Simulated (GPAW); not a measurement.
## GaAs: converging an optical spectrum

Aim: the cheapest settings that give the static response of GaAs within 1 % of the best run.

Method: DFT, PBE, plane-wave PAW (GPAW data sets), scalar-relativistic, RPA, optical limit, in GPAW 26.7.0.

### 1. Set-up

The structure is cubic, space group F-43m (No. 216). The conventional cell has a = 5.654 Å, b = 5.654 Å, c = 5.654 Å, α = 90.00°, β = 90.00°, γ = 90.00°. Nearest to As lie 4 Ga at 2.45 Å. Ga has 4 As at 2.45 Å nearest. Farther neighbours are not listed.

### 2. Ground state

First the ground state: is it a metal or has it a gap?

Input file gs.py:

```python
from ase import Atoms
from ase.dft.bandgap import bandgap
from gpaw import GPAW, PW, FermiDirac

atoms = Atoms(['As', 'Ga'],
              cell=[[0.000000000000, 2.826850000000, 2.826850000000],
                    [2.826850000000, 0.000000000000, 2.826850000000],
                    [2.826850000000, 2.826850000000, 0.000000000000]],
              scaled_positions=[[0.750000000000, 0.750000000000, 0.750000000000],
                                [0.000000000000, 0.000000000000, 0.000000000000]],
              pbc=[True, True, True])
atoms.calc = GPAW(mode=PW(500), xc='PBE', kpts={'size': (7, 7, 7), 'gamma': True},
                  occupations=FermiDirac(0.05), maxiter=150, txt='gs.txt')
print('energy (eV)', atoms.get_potential_energy())
print('Fermi level (eV)', atoms.calc.get_fermi_level())
print('valence electrons', atoms.calc.get_number_of_electrons())
print('gap (eV)', bandgap(atoms.calc, output=None)[0])
print('direct gap (eV)', bandgap(atoms.calc, direct=True, output=None)[0])
atoms.calc.write('gs.gpw')
```

On the command line:

```console
> OMP_NUM_THREADS=1 python gs.py
```

Numbers of over 12 decimals in the logs are rounded to 6 here.

What it wrote:

```text
__  _  _
 | _ |_)|_||  |
 |__||  | ||/\| - 26.7.0

Versions:
  Python: 3.12.14
  ASE:    3.29.0
  Numpy:  2.5.5
  Scipy:  1.18.1
  Libxc:  7.0.0

Input parameters:
  mode=PW(ecut=500.0),
  kpts=MonkhorstPack(size=(7, 7, 7), gamma=True),
  maxiter=150,
  occupations=Occupations(name='fermi-dirac', width=0.05, fixmagmom=False),
  xc=XC(name='PBE')

Diagonalizing LCAO Hamiltonian
Converting LCAO to pw mode

[...]
|          1 |         4.924 |     1.997 |
|          2 |         4.924 |     1.997 |
[...]
|          6 |         8.695 |     0.000 |
|          7 |         8.695 |     0.000 |

Gap: 0.586 eV
Transition (v -> c):
  (s=0, k=0, n=3, [0.00, 0.00, 0.00]) -> (s=0, k=0, n=4, [0.00, 0.00, 0.00])
No difference between direct/indirect transitions

--- standard output ---
energy (eV) -8.223014
Fermi level (eV) 5.244616
valence electrons 8.0
gap (eV) 0.585943
direct gap (eV) 0.585943
[key lines of the parts left out:]
Converged in 8 steps
Free energy:      -8.223024
dipole moment: (-10.954578, -10.954578, -10.954578)  # |e|*Ang
```

Run time: 5 s. Hardware: 1 thread of Arm Neoverse V1, shared host; peak memory 0.13 GiB.

There is a gap, 0.59 eV on this mesh (points off the mesh can give less), so no carriers' term is needed.

### 3. Bands for the response

The response needs many more empty bands than the density does.

Input file nscf.py:

```python
from ase.dft.bandgap import bandgap
from gpaw import GPAW, FermiDirac

calc = GPAW('gs.gpw').fixed_density(kpts={'size': (11, 11, 11), 'gamma': True}, nbands=47, convergence={'bands': 41},
                                    occupations=FermiDirac(0.001), txt='nscf.txt')
print('gap (eV)', bandgap(calc, output=None)[0])
print('direct gap (eV)', bandgap(calc, direct=True, output=None)[0])
print('top band over the Fermi level (eV)', min(calc.get_eigenvalues(kpt=k)[40] for k in range(len(calc.get_ibz_k_points()))) - calc.get_fermi_level())
calc.write('full.gpw', mode='all')
```

On the command line:

```console
> OMP_NUM_THREADS=1 python nscf.py
```

What it wrote:

```text
Diagonalizing LCAO Hamiltonian
Converting LCAO to pw mode
convergence criteria:
- Maximum integral of absolute [eigenst]ate change: 4e-08 eV^2 / valence electron
maximum number of iterations: 150

SCF iterations
|iter     |      energy | eigst |  dens |
|iter:   1||             | +4.11 |       |
|iter:   2||             | +2.74 |       |
|iter:   3||             | +1.71 |       |
[...]
|iter:  12||             | -6.41 |       |
|iter:  13||             | -7.04 |       |
|iter:  14||             | -7.52c|       |
SCF steps: 14
  __  _  _
 | _ |_)|_||  |
 |__||  | ||/\| - 26.7.0

Versions:
  Python: 3.12.14
  ASE:    3.29.0
  Numpy:  2.5.5
  Scipy:  1.18.1
  Libxc:  7.0.0

Input parameters:
  mode=PW(ecut=500.0),
  convergence={'bands': 41},
  gpts=array([21, 21, 21]),
  kpts=MonkhorstPack(size=(11, 11, 11), gamma=True),
  maxiter=150,
  nbands=47,
  occupations=Occupations(name='fermi-dirac', width=0.001, fixmagmom=False),
  parallel={},
  xc=XC(name='PBE')

--- standard output ---
gap (eV) 0.585943
direct gap (eV) 0.585943
top band over the Fermi level (eV) 40.735039
```

Run time: 82 s. Hardware: 1 thread; peak memory 0.2 GiB.

### 4. Dielectric function, RPA

Local fields let the induced charge screen the field inside the cell, which as a rule lowers ε, most along directions where the density is uneven.

Input file df.py:

```python
from gpaw.response.df import DielectricFunction

df = DielectricFunction('full.gpw', frequencies={'type': 'nonlinear', 'domega0': 0.03, 'omega2': 8},
                        ecut=60,
                        eta=0.15,
                        nbands=41,
                        txt='df.txt')
for direction in ['x']:
    df.get_dielectric_function(xc='RPA', direction=direction, filename=f'df_{direction}.csv')
```

On the command line:

```console
> OMP_NUM_THREADS=1 python df.py
```

What it wrote:

```text
Using integrator: PointIntegrator
NonLinearFrequencyDescriptor(from 0.000 to 57.067 eV, 482 points)
Nonperiodic BCs:  [False False False]
Using integrator: PointIntegrator
NonLinearFrequencyDescriptor(from 0.000 to 57.067 eV, 482 points)
Nonperiodic BCs:  [False False False]

Calculating chi0 body with:
    Ground state adapter containing:
    Number of spins: 1
    Number of kpoints: 1331
    Number of irreducible kpoints: 56
    Number of completely occupied states: 4
    Number of partially occupied states: 4

    Linear response parametrization:
    q_c: [0.0, 0.0, 0.0]
[...]
Calculating chi0 optical extensions with:
    Ground state adapter containing:
    Number of spins: 1
    Number of kpoints: 1331
    Number of irreducible kpoints: 56
    Number of completely occupied states: 4
    Number of partially occupied states: 4

    Linear response parametrization:
    Number of frequency points: 482
    Planewave cutoff: 60.0
    Number of bands: 41
    Number of planewaves: 59
    Broadening (eta): 0.15
Integrating chi0 head and wings.

Symmetries of q_c:
    Direct symmetries (Uq -> q): 24
    Indirect symmetries (TUq -> q): 24
In total 48 allowed symmetries.

56 groups of equivalent kpoints. 95.792637% reduction.

Integral kind: spectral function wings
```

The job ended after 8 s (1 thread; peak memory 0.27 GiB).

The Im ε, E ∥ x has structure finer than the step of the table below, so its rows give means over 0.5 eV, whole bins alone (the curve runs from 0 to 15.0 eV). Peaks (eV: height): 0.59: 7.72, 2.17: 15.5, 4.20: 23.9, 5.03: 17.0.

Sum at mesh points, not converged in k; values under the direct gap are tails of Lorentzian lines. Table of Im ε, E ∥ x by photon energy; means over each step:

| photon energy (eV) | Im ε, E ∥ x |
| --- | --- |
| 0.5 | 4.60 |
| 1.0 | 1.83 |
| 1.5 | 3.82 |
| 2.0 | 9.20 |
| 2.5 | 9.28 |
| 3.0 | 10.2 |
| 3.5 | 9.88 |
| 4.0 | 18.8 |
| 4.5 | 12.8 |
| 5.0 | 14.6 |
| 5.5 | 8.77 |
| 6.0 | 6.35 |
| 6.5 | 5.14 |
| 7.0 | 4.93 |
| 7.5 | 3.00 |
| 8.0 | 2.56 |
| 8.5 | 2.03 |
| 9.0 | 1.98 |
| 9.5 | 1.94 |
| 10.0 | 1.36 |
| 10.5 | 1.19 |
| 11.0 | 1.11 |
| 11.5 | 0.882 |
| 12.0 | 0.727 |
| 12.5 | 0.619 |
| 13.0 | 0.525 |
| 13.5 | 0.462 |
| 14.0 | 0.446 |
| 14.5 | 0.396 |

### 5. K-mesh of the sum at mesh points

A plain sum over mesh points converges slowly, because sharp features of the joint density of states are sampled at few places.

df.py, as its differences from that of step 4:

```diff
@@ -5,3 +5,3 @@
                         eta=0.15,
-                        nbands=41,
+                        nbands=28,
                         txt='df.txt')
```

Each run of this series follows a band step on its own mesh, and only the first axis is run.

| k-mesh of the sum at mesh points | electronic dielectric constant ε∞, mean over x, y and z (by symmetry where fewer were run) | against the last (%) | curve against the last (%) | time | memory (GiB) |
| --- | --- | --- | --- | --- | --- |
| 4×4×4 | 94.25 | +496.22 | 151.3 | 10 s | 0.26 |
| 6×6×6 | 37.46 | +136.99 | 60.1 | 16 s | 0.26 |
| 7×7×7 | 27.96 | +76.87 | 41.4 | 19 s | 0.26 |
| 11×11×11 | 15.81 | +0.00 | 0.0 | 90 s | 0.27 |

The curve's departure is the area between Im ε of a run and of the last, over the area under the last, as far as both reach. Times are for 1 thread of Arm Neoverse V1, shared host, the bands' step included.

The Im ε has structure finer than the step of the table below, so its rows give means over 0.5 eV, whole bins alone (the curve runs from 0 to 15.0 eV). Peaks (eV: height): 4×4×4 0.59: 150, 2.21: 93.8, 4.33: 51.4; 7×7×7 0.59: 29.1, 2.17: 29.0, 4.24: 25.4, 6.12: 10.6; 11×11×11 0.59: 7.72, 2.17: 15.5, 4.20: 23.9, 5.03: 17.0.

The runs together. Im ε against photon energy; means over each step:

| photon energy (eV) | 4×4×4 | 7×7×7 | 11×11×11 |
| --- | --- | --- | --- |
| 0.5 | 87.3 | 17.2 | 4.60 |
| 1.0 | 25.9 | 5.18 | 1.83 |
| 1.5 | 8.23 | 3.45 | 3.82 |
| 2.0 | 43.0 | 19.5 | 9.20 |
| 2.5 | 32.6 | 10.3 | 9.28 |
| 3.0 | 5.70 | 7.62 | 10.2 |
| 3.5 | 10.2 | 13.8 | 9.88 |
| 4.0 | 29.6 | 21.3 | 18.8 |
| 4.5 | 28.7 | 14.1 | 12.8 |
| 5.0 | 9.57 | 7.31 | 14.6 |
| 5.5 | 10.7 | 7.68 | 8.77 |
| 6.0 | 6.29 | 9.15 | 6.35 |
| 6.5 | 1.68 | 6.93 | 5.14 |
| 7.0 | 1.95 | 4.54 | 4.93 |
| 7.5 | 0.990 | 3.35 | 3.00 |
| 8.0 | 2.18 | 2.45 | 2.56 |
| 8.5 | 2.07 | 1.34 | 2.03 |
| 9.0 | 2.27 | 1.52 | 1.98 |
| 9.5 | 3.18 | 2.22 | 1.94 |
| 10.0 | 3.56 | 1.92 | 1.36 |
| 10.5 | 1.74 | 1.22 | 1.19 |
| 11.0 | 0.734 | 0.959 | 1.11 |
| 11.5 | 0.679 | 0.651 | 0.882 |
| 12.0 | 0.343 | 0.856 | 0.727 |
| 12.5 | 0.397 | 0.680 | 0.619 |
| 13.0 | 0.682 | 0.514 | 0.525 |
| 13.5 | 0.460 | 0.504 | 0.462 |
| 14.0 | 0.683 | 0.462 | 0.446 |
| 14.5 | 0.548 | 0.391 | 0.396 |

The last two runs still differ by 76.9 %, so the k-mesh of the sum at mesh points isn't converged to 1 % within this series. The curve still moves by 41 % between the last two runs.

### 6. Number of bands

Each empty band adds transitions at higher energy and a little to the static response.

df.py, as its differences from that of step 5:

```diff
@@ -5,3 +5,3 @@
                         eta=0.15,
-                        nbands=28,
+                        nbands=7,
                         txt='df.txt')
```

The other runs of the series differ from it in this setting alone.

| number of bands | electronic dielectric constant ε∞, mean over x, y and z (by symmetry where fewer were run) | against the last (%) | time | memory (GiB) |
| --- | --- | --- | --- | --- |
| 7 bands | 15.52 | -1.82 | 86 s | 0.25 |
| 10 bands | 15.7 | -0.69 | 86 s | 0.25 |
| 15 bands | 15.74 | -0.44 | 87 s | 0.26 |
| 26 bands | 15.78 | -0.16 | 88 s | 0.27 |
| 41 bands | 15.81 | +0.00 | 90 s | 0.27 |

Times are for 1 thread of Arm Neoverse V1, shared host, the bands' step included.

The Im ε has structure finer than the step of the table below, so its rows give means over 0.2 eV, whole bins alone (the curve runs from 0 to 4.65 eV). Peaks (eV: height): 7 bands 0.59: 7.70, 2.17: 15.3, 4.20: 23.3; 15 bands 0.59: 7.72, 2.17: 15.4, 4.20: 23.6; 41 bands 0.59: 7.72, 2.17: 15.5, 4.20: 23.9.

The runs together. The Im ε by photon energy; means over each step:

| photon energy (eV) | 7 bands | 15 bands | 41 bands |
| --- | --- | --- | --- |
| 0.2 | 0.860 | 0.862 | 0.863 |
| 0.4 | 3.25 | 3.26 | 3.27 |
| 0.6 | 6.76 | 6.77 | 6.78 |
| 0.8 | 3.09 | 3.10 | 3.10 |
| 1.0 | 1.50 | 1.51 | 1.51 |
| 1.2 | 1.49 | 1.49 | 1.50 |
| 1.4 | 2.68 | 2.70 | 2.71 |
| 1.6 | 5.17 | 5.20 | 5.22 |
| 1.8 | 4.61 | 4.64 | 4.66 |
| 2.0 | 8.40 | 8.47 | 8.53 |
| 2.2 | 14.0 | 14.0 | 14.1 |
| 2.4 | 8.79 | 8.81 | 8.84 |
| 2.6 | 8.79 | 8.82 | 8.88 |
| 2.8 | 9.54 | 9.58 | 9.65 |
| 3.0 | 10.1 | 10.1 | 10.2 |
| 3.2 | 10.4 | 10.5 | 10.5 |
| 3.4 | 8.99 | 9.04 | 9.12 |
| 3.6 | 9.77 | 9.90 | 10.0 |
| 3.8 | 12.9 | 13.2 | 13.4 |
| 4.0 | 18.2 | 18.7 | 19.0 |
| 4.2 | 22.2 | 22.5 | 22.7 |
| 4.4 | 14.1 | 14.0 | 14.1 |

From 10 bands on, the result stays within 1 % of the last run, at 95 % of its time.

### 7. Local-field cutoff

This series holds local fields. The dielectric matrix grows with this cutoff, and its cost grows faster.

Input file df.py:

```python
from gpaw.response.df import DielectricFunction

df = DielectricFunction('full.gpw', frequencies={'type': 'nonlinear', 'domega0': 0.03, 'omega2': 8},
                        ecut=10,
                        eta=0.15,
                        nbands=41,
                        txt='df.txt')
for direction in ['x']:
    df.get_dielectric_function(xc='RPA', direction=direction, filename=f'df_{direction}.csv')
```

The other runs of the series differ from it in this setting alone.

| local-field cutoff | electronic dielectric constant ε∞, mean over x, y and z (by symmetry where fewer were run) | against the last (%) | curve against the last (%) | time | memory (GiB) |
| --- | --- | --- | --- | --- | --- |
| 10 eV | 17.2 | +8.97 | 13.1 | 89 s | 0.2 |
| 20 eV | 16.5 | +4.56 | 7.2 | 89 s | 0.2 |
| 40 eV | 16.2 | +2.63 | 4.1 | 90 s | 0.21 |
| 60 eV | 15.81 | +0.17 | 0.3 | 90 s | 0.27 |
| 100 eV | 15.78 | +0.01 | 0.0 | 92 s | 0.48 |
| 150 eV | 15.78 | +0.00 | 0.0 | 99 s | 0.82 |

Times are for 1 thread of Arm Neoverse V1, shared host, the bands' step included.

The Im ε has structure finer than the step of the table below, so its rows give means over 0.5 eV, whole bins alone (the curve runs from 0 to 15.0 eV). Peaks (eV: height): 10 eV 0.59: 7.80, 2.17: 16.9, 4.11: 28.4, 4.93: 19.2; 60 eV 0.59: 7.72, 2.17: 15.5, 4.20: 23.9, 5.03: 17.0; 150 eV 0.59: 7.72, 2.17: 15.5, 4.20: 23.8, 5.03: 16.9.

The runs together. Im ε against photon energy; means over each step:

| photon energy (eV) | 10 eV | 60 eV | 150 eV |
| --- | --- | --- | --- |
| 0.5 | 4.66 | 4.60 | 4.60 |
| 1.0 | 1.90 | 1.83 | 1.82 |
| 1.5 | 4.11 | 3.82 | 3.81 |
| 2.0 | 10.1 | 9.20 | 9.16 |
| 2.5 | 10.2 | 9.28 | 9.25 |
| 3.0 | 11.7 | 10.2 | 10.1 |
| 3.5 | 12.0 | 9.88 | 9.83 |
| 4.0 | 23.6 | 18.8 | 18.7 |
| 4.5 | 14.4 | 12.8 | 12.8 |
| 5.0 | 16.4 | 14.6 | 14.6 |
| 5.5 | 9.39 | 8.77 | 8.78 |
| 6.0 | 6.69 | 6.35 | 6.36 |
| 6.5 | 5.72 | 5.14 | 5.14 |
| 7.0 | 4.81 | 4.93 | 4.95 |
| 7.5 | 2.90 | 3.00 | 3.01 |
| 8.0 | 2.66 | 2.56 | 2.56 |
| 8.5 | 2.18 | 2.03 | 2.03 |
| 9.0 | 2.03 | 1.98 | 1.99 |
| 9.5 | 1.77 | 1.94 | 1.94 |
| 10.0 | 1.23 | 1.36 | 1.36 |
| 10.5 | 1.14 | 1.19 | 1.19 |
| 11.0 | 0.954 | 1.11 | 1.12 |
| 11.5 | 0.757 | 0.882 | 0.883 |
| 12.0 | 0.624 | 0.727 | 0.728 |
| 12.5 | 0.552 | 0.619 | 0.620 |
| 13.0 | 0.502 | 0.525 | 0.525 |
| 13.5 | 0.438 | 0.462 | 0.462 |
| 14.0 | 0.417 | 0.446 | 0.447 |
| 14.5 | 0.344 | 0.396 | 0.397 |

From 60 eV on, the result stays within 1 % of the last run, at 91 % of its time. The whole curve is within 5 % from 40 eV on. The first run holds no local fields at all, since the cutoff lies under the shortest reciprocal vector.

### 8. Results

| Property | Result |
| --- | --- |
| k-mesh of the sum at mesh points | not converged (15.81, 90 s) |
| number of bands | 10 bands (15.70, 86 s) |
| local-field cutoff | 60 eV (15.81, 90 s) |

Settings that hold the static response within 1 %: local-field cutoff: 60 eV; number of bands: 10 bands. Not converged here: k-mesh of the sum at mesh points. The static response is most sensitive to the k-mesh of the sum at mesh points, where the cheapest run is off by 496.2 %. For the whole curve within 5 %: local-field cutoff: 40 eV. Converging each setting alone doesn't prove that they hold together. Convergence concerns the numerics only. Excitons and phonon-assisted transitions are missing; PBE gaps are as a rule too small, which pulls the onset down and ε∞ up. In the base run the sum runs over mesh points 0.17 Å⁻¹ apart with no interpolation, so peaks are partly noise of the mesh; over so small a direct gap single mesh points weigh heavily, so ε∞, n and their changes from run to run can be far off.

[Machine, clock and banner lines and Python warnings are left out of the logs.]

[Logs are printed without paths, hosts, clocks, repeated set-up lines and the standing remarks that a program may print on its own settings, such as how far it seeks lower states.]

[Hosts, paths, dates, database ids (printed as entryN), source tags and the programs' standing remarks are cut or masked in the printed files.]
